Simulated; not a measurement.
# InAs (F-43m): optical mode 1, doublet against strain, fitted and tested on a withheld row

The database entry behind the starting cell differs from later determinations by our own check (about 0.4 % short), so it need not match the best structure at ambient conditions.

System: InAs (F-43m), 1 As and 1 In in the cell. From the study “InAs (F-43m) under biaxial strain in the (111) plane”.

Method: DFT PBEsol, scalar-relativistic, plane waves, PAW; PAW set soft_1. Settings shared by all rows: cutoff 420 eV, 12×12×12 k-mesh, Gaussian occupations. These are harmonic frequencies at zero temperature: anharmonic shifts, linewidths and thermal expansion are left out. The PAW files were made for PBE; the program adapts parts of them to the functional of the run, but their partial waves stay those of PBE, an approximation that was not tested in this session. Only the zone centre was solved, so an instability at another wavevector cannot show here. The k mesh is shifted off Γ, so the gap on the mesh misses a band edge that lies there. The shift also lowers the symmetry that the program can use, which splits degenerate modes slightly; labels are left out.

Optical modes are counted from below at rest and tracked from member to member by their patterns, and modes that stay within 0.3 cm⁻¹ of each other stand once; labels, where given, are those at rest; the edges not held and the atoms are relaxed in each cell; all runs use 12×12×12 k points and Gaussian smearing of 0.015 eV.

Results; the value marked ? is withheld:

```
strain (%)  optical mode 1, doublet (cm⁻¹)
        -4                          224.76
        -3                          221.64
        -2                               ?
        -1                          213.98
         0                          209.49
         1                          204.67
         2                          199.53
         3                          194.11
         4                          188.43
```

Q: Fit the rows given and predict the optical mode 1, doublet at strain = -2 %.

**Law.** A mode that keeps its pattern shifts smoothly with strain, linearly at first; a cubic holds the slope and its change. In symbols, ω = c0 + c1 x + c2 x² + c3 x³, x in %, with optical mode 1, doublet in cm⁻¹.

**Fit.** Least squares on 8 rows gives c0 = 209.503, c1 = -4.6531, c2 = -0.18153 and c3 = 0.0070225.

```
strain (%)  computed      fit  computed − fit
        -4    224.76  224.761          -0.001
        -3    221.64  221.639           0.001
        -1    213.98  213.968           0.012
         0    209.49  209.503          -0.013
         1    204.67  204.675          -0.005
         2    199.53  199.527           0.003
         3    194.11  194.100           0.010
         4    188.43  188.436          -0.006
```

At zero strain the mode shifts by -4.65 cm⁻¹, or -2.22 %, for each percent of strain.

**Prediction.** At strain = -2 % the law predicts 218.027 cm⁻¹. The computed value is 218.03 cm⁻¹, within one unit of its last digit of the prediction. The row lies between fitted rows, so this is an interpolation. The miss is of the size of the rounding of the printed values.

Measured cost of this study's runs, whether or not they are used above (PBEsol, InAs, 2 atoms, k-mesh 12×12×12, cutoff 420 eV), all on 4 threads of Arm Neoverse N1, shared host:

| run | runs | wall time |
| --- | --- | --- |
| cell relaxation | 10 | 13 to 47 s each |
| DFPT phonons | 9 | 64 to 75 s each |

[Logs are printed without paths, hosts, clocks, repeated set-up lines and the standing remarks that a program may print on its own settings, such as how far it seeks lower states.]

[Hosts, paths, dates, database ids (printed as entryN), source tags and the programs' standing remarks are cut or masked in the printed files.]
